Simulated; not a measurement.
SiC (F-43m), computed twice by G0W0.

It takes space group F-43m (No. 216, cubic). Conventional cell: a = 4.358 Å, b = 4.358 Å, c = 4.358 Å, α = 90.00°, β = 90.00°, γ = 90.00°. Si has 4 C at 1.89 Å nearest. C has 4 Si at 1.89 Å nearest. Farther neighbours are not listed.

```yaml
crystal:
  lattice:
    - [0.00000, 2.17900, 2.17900]
    - [2.17900, 0.00000, 2.17900]
    - [2.17900, 2.17900, 0.00000]
  atoms:
    - { symbol: Si, position: [0.00000, 0.00000, 0.00000] }
    - { symbol: C, position: [0.25000, 0.25000, 0.25000] }
```

The cell and positions come from the Crystallography Open Database and are kept as given unless a step says otherwise. PAW set soft_2, made with PBE.

The first (start PBE, 6×6×6 mesh, 61 empty bands, screening to 120 eV, plasmon pole; 1 × NVIDIA H100 80GB HBM3 (shared by 6 runs) with 2 threads of AMD EPYC 7R13 (Zen 3), shared host) gave, on its mesh: starting gap 1.35 eV, G0W0 gap 2.06 eV, RPA ε∞ (mean) 7.15, 10 s.

The second gave: starting gap 1.35 eV, G0W0 gap 2.11 eV, RPA ε∞ (mean) 7.15, 6.4 s.

Q: What was changed in the input? Choose among start, files, mesh, bands and cutoff, frequency model or another key.

Changed: files from default PAW to hard PAW and frequency model from plasmon pole to contour deformation. The starting gap stayed, which rules out the functional and points to the GW step. Other changes could give like numbers; this is the one that was made.

Limits: not at the basis limit.

[Paths, hosts, dates, memory and timing lines, banners, echoed tables and standing remarks are left out of the program output.]

[Logs are printed without paths, hosts, clocks, repeated set-up lines and the standing remarks that a program may print on its own settings, such as how far it seeks lower states.]

[Runs of the session that timed out or met a known fault of the program may be left out.]

[Cells called generated may have been cut or substituted from an entry of the Crystallography Open Database or the Materials Project.]

[Hosts, paths, dates, database ids (printed as entryN), source tags and the programs' standing remarks are cut or masked in the printed files.]
